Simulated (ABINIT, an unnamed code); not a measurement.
# Sr2H6Ru (Fm-3m): bands and cutoff in G0W0 with ABINIT

What does each rung of G0W0 on Sr2H6Ru (Fm-3m) cost, and what does it buy?

Method: LDA and many-body steps on it, plane waves, in ABINIT 10.8.3.

**1. Starting point**

It takes space group Fm-3m (No. 225, cubic). The conventional cell has a = 7.600 Å, b = 7.600 Å, c = 7.600 Å, α = 90.00°, β = 90.00°, γ = 90.00°. Sr has 12 H at 2.69 Å nearest. H has 1 Ru at 1.69 Å and 4 H at 2.40 Å and 4 Sr at 2.69 Å nearest. Ru has 6 H at 1.69 Å nearest. Farther neighbours are not listed.

The cell and positions come from the Crystallography Open Database and are kept as given unless a step says otherwise.

**2. Empty states on the mesh, 2×2×2 mesh, 217 bands**

This step: ABINIT 10.8.3; DFT, LDA, plane waves, norm-conserving pseudopotentials.

The sums over transitions need many empty states on a uniform mesh; this step solves for them.

run.abi reads:

```
acell 3*1.0 Angstrom
rprim 
  0.000000000000 3.800000000000 3.800000000000
  3.800000000000 0.000000000000 3.800000000000
  3.800000000000 3.800000000000 -0.000000000000
ntypat 3
znucl 38 1 44
natom 9
typat 1 1 2 2 2 2 2 2 3
xred 
  0.250000000000 0.250000000000 0.250000000000
  0.750000000000 0.750000000000 0.750000000000
  0.777000000000 0.223000000000 0.223000000000
  0.223000000000 0.777000000000 0.223000000000
  0.223000000000 0.777000000000 0.777000000000
  0.777000000000 0.223000000000 0.777000000000
  0.223000000000 0.223000000000 0.777000000000
  0.777000000000 0.777000000000 0.223000000000
  0.000000000000 0.000000000000 0.000000000000
pp_dirpath "pseudos"
pseudos "Sr.upf, H.upf, Ru.upf"
ecut 40
ngkpt 2 2 2
nshiftk 1
shiftk 0 0 0
kptopt 1
chksymbreak 0
iscf -2
irdden 1
istwfk *1
nband 217
nbdbuf 18
tolwfr 1e-09
nstep 60
prtvol 0
indata_prefix "in"
outdata_prefix "out"
tmpdata_prefix "tmp"
```

On the command line:

```sh
> OMP_NUM_THREADS=1 mpirun -n 4 abinit run.abi > log
```

Numbers of over 12 decimals in the logs are rounded to 6 here.

The program printed:

```text
.Version 10.8.3 of ABINIT. v10.8.2 released Aug 2026.

 Symmetries : space group Fm -3 m (#225); Bravais cF (face-center cubic)
[... echo of the input left out ...]
== DATASET  1 ==================================================================
-   mpi_nproc: 4, omp_nthreads: 1 (-1 if OMP is not activated)
-    --> not optimal distribution: autoparal keyword recommended in input file <--

--- !DatasetInfo
iteration_state: {dtset: 1, }
dimensions: {natom: 9, nkpt: 3, mband: 217, nsppol: 1, nspinor: 1, nspden: 1, mpw: 8952, }
cutoff_energies: {ecut:  40.0, pawecutdg:  -1.0, }
[...]
2.84453    2.86180    2.86180    2.86180    2.87495    2.87495    2.87495    2.93838
   2.93839    2.94431    2.94431    2.94431    2.98680    3.01393    3.01396    3.01443
   3.02963
 prteigrs : prtvol=0 or 1, do not print more k-points.

== END DATASET(S) ==============================================================
================================================================================

 -outvars: echo values of variables after computation  --------
            nband         217
             nkpt           3
          spgroup         225
 [... the other variables as echoed above ...]

 Calculation completed.
```

Wall time 5 min (4 MPI ranks of AMD EPYC 7571, shared host); peak memory 0.51 GiB; 20 min of CPU time.

This step gave:

```yaml
gap: 2.093 eV
k_of_the_valence_top: 0, 0, 0
k_of_the_conduction_bottom: 0.5, 0.5, 0
least_direct_gap: 2.154 eV
k_points_computed: 3
lowest_point_of_the_top_converged_band_above_the_valence_top: 70.3746 eV
```

On this mesh the gap is 2.093 eV.

The density comes from a self-consistent run that is not shown.

**3. Screening, 2×2×2 mesh, 43 bands, screening to 62.6 eV**

The RPA dielectric matrix is built and inverted for each q.

This step: RPA screening on LDA, plane waves, norm-conserving pseudopotentials.

run.abi, as its differences from that of step 2:

```diff
@@ -27,10 +27,11 @@
 chksymbreak 0
-iscf -2
-irdden 1
 istwfk *1
-nband 217
-nbdbuf 18
-tolwfr 1e-09
-nstep 60
-prtvol 0
+occopt 1
+irdwfk 1
+optdriver 3
+nband 43
+ecuteps 2.3
+inclvkb 2
+awtr 1
+symchi 1
 indata_prefix "in"
```

The program printed:

```text
.Version 10.8.3 of ABINIT. v10.8.2 released Aug 2026.

 Symmetries : space group Fm -3 m (#225); Bravais cF (face-center cubic)
[... echo of the input left out ...]
== DATASET  1 ==================================================================
-   mpi_nproc: 4, omp_nthreads: 1 (-1 if OMP is not activated)

--- !DatasetInfo
iteration_state: {dtset: 1, }
dimensions: {natom: 9, nkpt: 3, mband: 43, nsppol: 1, nspinor: 1, nspden: 1, mpw: 8952, }
cutoff_energies: {ecut:  40.0, pawecutdg:  -1.0, }
electrons: {nelect:   4.20000000E+01, charge:   0.00000000E+00, occopt:   1.00000000E+00, tsmear:   1.00000000E-02, }

 SCREENING: Calculation of the susceptibility and dielectric matrices

 Based on a program developped by R.W. Godby, V. Olevano, G. Onida, and L. Reining.
 Incorporated in ABINIT by V. Olevano, G.-M. Rignanese, and M. Torrent.
.Using double precision arithmetic ; gwpc =  8

[... cell and pseudopotentials left out ...]
--------------------------------------------------------------------------------

 ==== K-mesh for the wavefunctions ====
 Number of points in the irreducible wedge :     3
[... list of points left out ...]
 Together with 48 symmetry operations and time-reversal symmetry
 yields     8 points in the full Brillouin Zone.

 ==== Q-mesh for the screening function ====
 Number of points in the irreducible wedge :     3
[... list of points left out ...]
 Together with 48 symmetry operations and time-reversal symmetry
 yields     8 points in the full Brillouin Zone.

 setmesh: FFT mesh size selected  =    36x   36x   36
          total number of points  =        46656

 vcoul_init : cutoff-mode = AUXILIARY_FUNCTION
 q-points for optical limit:   1
     1)      0.000010    0.000020    0.000030

- screening: taking advantage of time-reversal symmetry
- Maximum band index for partially occupied states nbvw = 21
- Remaining bands to be divided among processors   nbcw = 22
- Number of bands treated by each node ~5

 Number of electrons calculated from density =   42.0000; Expected =   42.0000
 average of density, n =  0.056712
 r_s =    1.6147
 omega_plasma =   22.9716 [eV]

 calculating chi0 at frequencies [eV] :
  1    0.000000E+00    0.000000E+00
  2    0.000000E+00    2.297162E+01

--------------------------------------------------------------------------------
  q-point number  1        q = ( 0.000000, 0.000000, 0.000000) [r.l.u.]
--------------------------------------------------------------------------------
[... chi0 elements left out ...]
 For q-point:  0.000010 0.000020 0.000030
  dielectric constant =   4.5651
  dielectric constant without local fields =   5.4388

  Average fulfillment of the sum rule on Im[epsilon] for q-point    1 :     29.87  [%]
[... wings left out ...]
  q-point number  2        q = ( 0.500000, 0.000000, 0.000000) [r.l.u.]
--------------------------------------------------------------------------------
[... chi0 elements left out ...]
  Average fulfillment of the sum rule on Im[epsilon] for q-point    2 :     42.75  [%]

 [... 1 further q-points ...]
```

Wall time 16 s (4 MPI ranks); peak memory 1 GiB; 64 s of CPU time.

Numbers from this step:

| Item | Value |
| --- | --- |
| ε∞ with local fields, on this mesh, along the program's q direction | 4.565 |
| the same without local fields | 5.439 |
| plasma frequency | 22.97 eV |
| plane waves in the screening matrix | 137 |

Local fields lower ε∞ by 16 %. On a Γ-centred mesh this coarse the value itself is usually too large, while a short band sum pulls it down.

**4. 43 bands, 62.6 eV**

The self-energy is evaluated for the states that the input lists, and the levels follow from it, in one-shot runs by the linearised quasiparticle equation.

This step: G0W0 on LDA, plane waves, norm-conserving pseudopotentials.

run.abi, as its differences from that of step 3:

```diff
@@ -30,8 +30,17 @@
 irdwfk 1
-optdriver 3
+optdriver 4
 nband 43
+gwcalctyp 0
+ecutsigx 40
+symsigma 1
+nkptgw 2
+kptgw 
+  0.0000000000 0.0000000000 0.0000000000
+  0.5000000000 0.5000000000 0.0000000000
+bdgw 
+  19 23
+  20 23
 ecuteps 2.3
-inclvkb 2
-awtr 1
-symchi 1
+irdscr 1
+ppmodel 1
 indata_prefix "in"
```

The program printed:

```text
.Version 10.8.3 of ABINIT. v10.8.2 released Aug 2026.

 Symmetries : space group Fm -3 m (#225); Bravais cF (face-center cubic)
[... echo of the input left out ...]
== DATASET  1 ==================================================================
-   mpi_nproc: 4, omp_nthreads: 1 (-1 if OMP is not activated)

--- !DatasetInfo
iteration_state: {dtset: 1, }
dimensions: {natom: 9, nkpt: 3, mband: 43, nsppol: 1, nspinor: 1, nspden: 1, mpw: 8952, }
cutoff_energies: {ecut:  40.0, pawecutdg:  -1.0, }
electrons: {nelect:   4.20000000E+01, charge:   0.00000000E+00, occopt:   1.00000000E+00, tsmear:   1.00000000E-02, }

 SIGMA: Calculation of the GW corrections

 Based on a program developped by R.W. Godby, V. Olevano, G. Onida, and L. Reining.
 Incorporated in ABINIT by V. Olevano, G.-M. Rignanese, and M. Torrent.
.Using double precision arithmetic ; gwpc =  8

[... cell and pseudopotentials left out ...]
--------------------------------------------------------------------------------

 ==== K-mesh for the wavefunctions ====
 Number of points in the irreducible wedge :     3
[... list of points left out ...]
 Together with 48 symmetry operations and time-reversal symmetry
 yields     8 points in the full Brillouin Zone.

 ==== Q-mesh for screening function ====
 Number of points in the irreducible wedge :     3
[... list of points left out ...]
 Together with 48 symmetry operations and time-reversal symmetry
 yields     8 points in the full Brillouin Zone.

 vcoul_init : cutoff-mode = AUXILIARY_FUNCTION
 q-points for optical limit:   1
     1)      0.000010    0.000020    0.000030
 setmesh: FFT mesh size selected  =    60x   60x   60
          total number of points  =       216000

 Number of electrons calculated from density =   42.0000; Expected =   42.0000
 average of density, n =  0.056712
 r_s =    1.6147
 omega_plasma =   22.9716 [eV]

 === KS Band Gaps ===
  >>>> For spin  1
   Minimum direct gap =   2.1537 [eV], located at k-point      :   0.5000  0.5000  0.0000
   Fundamental gap    =   2.0934 [eV], Top of valence bands at :   0.0000  0.0000  0.0000
                                       Bottom of conduction at :   0.5000  0.5000  0.0000
 SIGMA fundamental parameters:
 PLASMON POLE MODEL  1
 number of plane-waves for SigmaX                 8873
 number of plane-waves for SigmaC and W            137
 number of plane-waves for wavefunctions          8873
 number of bands                                    43
 number of independent spin polarizations            1
 number of spinorial components                      1
 number of k-points in IBZ                           3
 number of q-points in IBZ                           3
 number of symmetry operations                      48
 number of k-points in BZ                            8
 number of q-points in BZ                            8
 number of frequencies for dSigma/dE                 9
 frequency step for dSigma/dE [eV]                0.25
 number of omega for Sigma on real axis              0
 max omega for Sigma on real axis  [eV]           0.00
 zcut for avoiding poles [eV]                     0.10

 EPSILON^-1 parameters (SCR file):
 dimension of the eps^-1 matrix on file            137
 dimension of the eps^-1 matrix used               137
 number of plane-waves for wavefunctions          8873
 number of bands                                    43
 number of q-points in IBZ                           3
 number of frequencies                               2
 number of real frequencies                          1
 number of imag frequencies                          1

 matrix elements of self-energy operator (all in [eV])

 Perturbative Calculation

--- !SelfEnergy_ee
iteration_state: {dtset: 1, }
kpoint     : [   0.000,    0.000,    0.000, ]
spin       : 1
KS_gap     :    3.716
QP_gap     :    5.366
Delta_QP_KS:    1.650
data: !SigmaeeData |
     Band     E0 <VxcDFT>   SigX SigC(E0)      Z dSigC/dE  Sig(E)    E-E0       E
       19   4.731 -18.587 -21.930   4.259   0.778  -0.286 -17.875   0.712   5.443
       20   4.731 -18.587 -21.930   4.259   0.778  -0.286 -17.875   0.712   5.443
       21   4.731 -18.587 -21.930   4.259   0.778  -0.286 -17.875   0.712   5.443
       22   8.447 -13.841  -8.131  -2.847   0.825  -0.212 -11.478   2.363  10.809
       23   8.447 -13.841  -8.131  -2.847   0.825  -0.212 -11.478   2.363  10.809

--- !SelfEnergy_ee
iteration_state: {dtset: 1, }
kpoint     : [   0.500,    0.500,    0.000, ]
spin       : 1
KS_gap     :    2.154
QP_gap     :    3.322
Delta_QP_KS:    1.168
data: !SigmaeeData |
     Band     E0 <VxcDFT>   SigX SigC(E0)      Z dSigC/dE  Sig(E)    E-E0       E
       20   4.670 -18.457 -21.739   4.235   0.777  -0.286 -17.716   0.741   5.411
       21   4.670 -18.457 -21.739   4.235   0.777  -0.286 -17.716   0.741   5.411
       22   6.824 -13.676  -8.905  -2.460   0.826  -0.211 -11.768   1.908   8.732
       23   8.111 -10.143  -4.778  -2.711   0.848  -0.179  -7.893   2.250  10.361

== END DATASET(S) ==============================================================
================================================================================

 -outvars: echo values of variables after computation  --------
           etotal      0.0000000000E+00
            nband          43
             nkpt           3
          spgroup         225
 [... the other variables as echoed above ...]

 Calculation completed.
```

It took 13 s on 4 MPI ranks; peak memory 1 GiB.

Numbers from this step:

```yaml
g0w0_gap_on_the_points_computed: 3.289 eV
starting_gap_on_the_mesh: 2.093 eV
k_of_the_valence_top: 0, 0, 0
k_of_the_conduction_bottom: 0.5, 0.5, 0
z_at_the_valence_top: 0.778
z_at_the_conduction_bottom: 0.826
least_direct_g0w0_gap_on_the_computed_points: 3.321 eV
```

The gap on the mesh goes from 2.09 eV to 3.29 eV, a correction of +1.20 eV.

**5. Screening, 2×2×2 mesh, 93 bands, screening to 114.3 eV**

This step: RPA screening on LDA, plane waves, norm-conserving pseudopotentials.

run.abi, as its differences from that of step 4:

```diff
@@ -30,17 +30,8 @@
 irdwfk 1
-optdriver 4
-nband 43
-gwcalctyp 0
-ecutsigx 40
-symsigma 1
-nkptgw 2
-kptgw 
-  0.0000000000 0.0000000000 0.0000000000
-  0.5000000000 0.5000000000 0.0000000000
-bdgw 
-  19 23
-  20 23
-ecuteps 2.3
-irdscr 1
-ppmodel 1
+optdriver 3
+nband 93
+ecuteps 4.2
+inclvkb 2
+awtr 1
+symchi 1
 indata_prefix "in"
```

The program printed:

```text
.Version 10.8.3 of ABINIT. v10.8.2 released Aug 2026.

 Symmetries : space group Fm -3 m (#225); Bravais cF (face-center cubic)
[... echo of the input left out ...]
== DATASET  1 ==================================================================
-   mpi_nproc: 4, omp_nthreads: 1 (-1 if OMP is not activated)

--- !DatasetInfo
iteration_state: {dtset: 1, }
dimensions: {natom: 9, nkpt: 3, mband: 93, nsppol: 1, nspinor: 1, nspden: 1, mpw: 8952, }
cutoff_energies: {ecut:  40.0, pawecutdg:  -1.0, }
electrons: {nelect:   4.20000000E+01, charge:   0.00000000E+00, occopt:   1.00000000E+00, tsmear:   1.00000000E-02, }

 SCREENING: Calculation of the susceptibility and dielectric matrices

 Based on a program developped by R.W. Godby, V. Olevano, G. Onida, and L. Reining.
 Incorporated in ABINIT by V. Olevano, G.-M. Rignanese, and M. Torrent.
.Using double precision arithmetic ; gwpc =  8

[... cell and pseudopotentials left out ...]
--------------------------------------------------------------------------------

 ==== K-mesh for the wavefunctions ====
 Number of points in the irreducible wedge :     3
[... list of points left out ...]
 Together with 48 symmetry operations and time-reversal symmetry
 yields     8 points in the full Brillouin Zone.

 ==== Q-mesh for the screening function ====
 Number of points in the irreducible wedge :     3
[... list of points left out ...]
 Together with 48 symmetry operations and time-reversal symmetry
 yields     8 points in the full Brillouin Zone.

 setmesh: FFT mesh size selected  =    40x   40x   40
          total number of points  =        64000

 vcoul_init : cutoff-mode = AUXILIARY_FUNCTION
 q-points for optical limit:   1
     1)      0.000010    0.000020    0.000030

- screening: taking advantage of time-reversal symmetry
- Maximum band index for partially occupied states nbvw = 21
- Remaining bands to be divided among processors   nbcw = 72
- Number of bands treated by each node ~18

 Number of electrons calculated from density =   42.0000; Expected =   42.0000
 average of density, n =  0.056712
 r_s =    1.6147
 omega_plasma =   22.9716 [eV]

 calculating chi0 at frequencies [eV] :
  1    0.000000E+00    0.000000E+00
  2    0.000000E+00    2.297162E+01

--------------------------------------------------------------------------------
  q-point number  1        q = ( 0.000000, 0.000000, 0.000000) [r.l.u.]
--------------------------------------------------------------------------------
[... chi0 elements left out ...]
 For q-point:  0.000010 0.000020 0.000030
  dielectric constant =   4.5851
  dielectric constant without local fields =   5.5676

  Average fulfillment of the sum rule on Im[epsilon] for q-point    1 :     59.26  [%]
[... wings left out ...]
  q-point number  2        q = ( 0.500000, 0.000000, 0.000000) [r.l.u.]
--------------------------------------------------------------------------------
[... chi0 elements left out ...]
  Average fulfillment of the sum rule on Im[epsilon] for q-point    2 :     67.20  [%]

 [... 1 further q-points ...]
```

The job ended after 55 s (4 MPI ranks; peak memory 1.2 GiB).

Numbers from this step:

| Quantity | Value |
| --- | --- |
| ε∞ with local fields, on this mesh, along the program's q direction | 4.585 |
| the same without local fields | 5.568 |
| plasma frequency | 22.97 eV |
| plane waves in the screening matrix | 307 |

[end of part 1 of 2]

[Paths, hosts, dates, memory and timing lines, banners, echoed tables and standing remarks are left out of the program output.]

[Logs are printed without paths, hosts, clocks, repeated set-up lines and the standing remarks that a program may print on its own settings, such as how far it seeks lower states.]

[Runs of the session that timed out or met a known fault of the program may be left out.]

[Hosts, paths, dates, database ids (printed as entryN), source tags and the programs' standing remarks are cut or masked in the printed files.]

[G0W0 gaps are taken among the corrected bands and points alone; a level outside them can change the order at an edge.]

[Where the unnamed code stands beside ABINIT at settings called matched, ABINIT's density can come from a denser mesh and the files from another edition; pairs whose starting gaps differed by over 0.03 eV were left out, so agreement reads better than it is.]
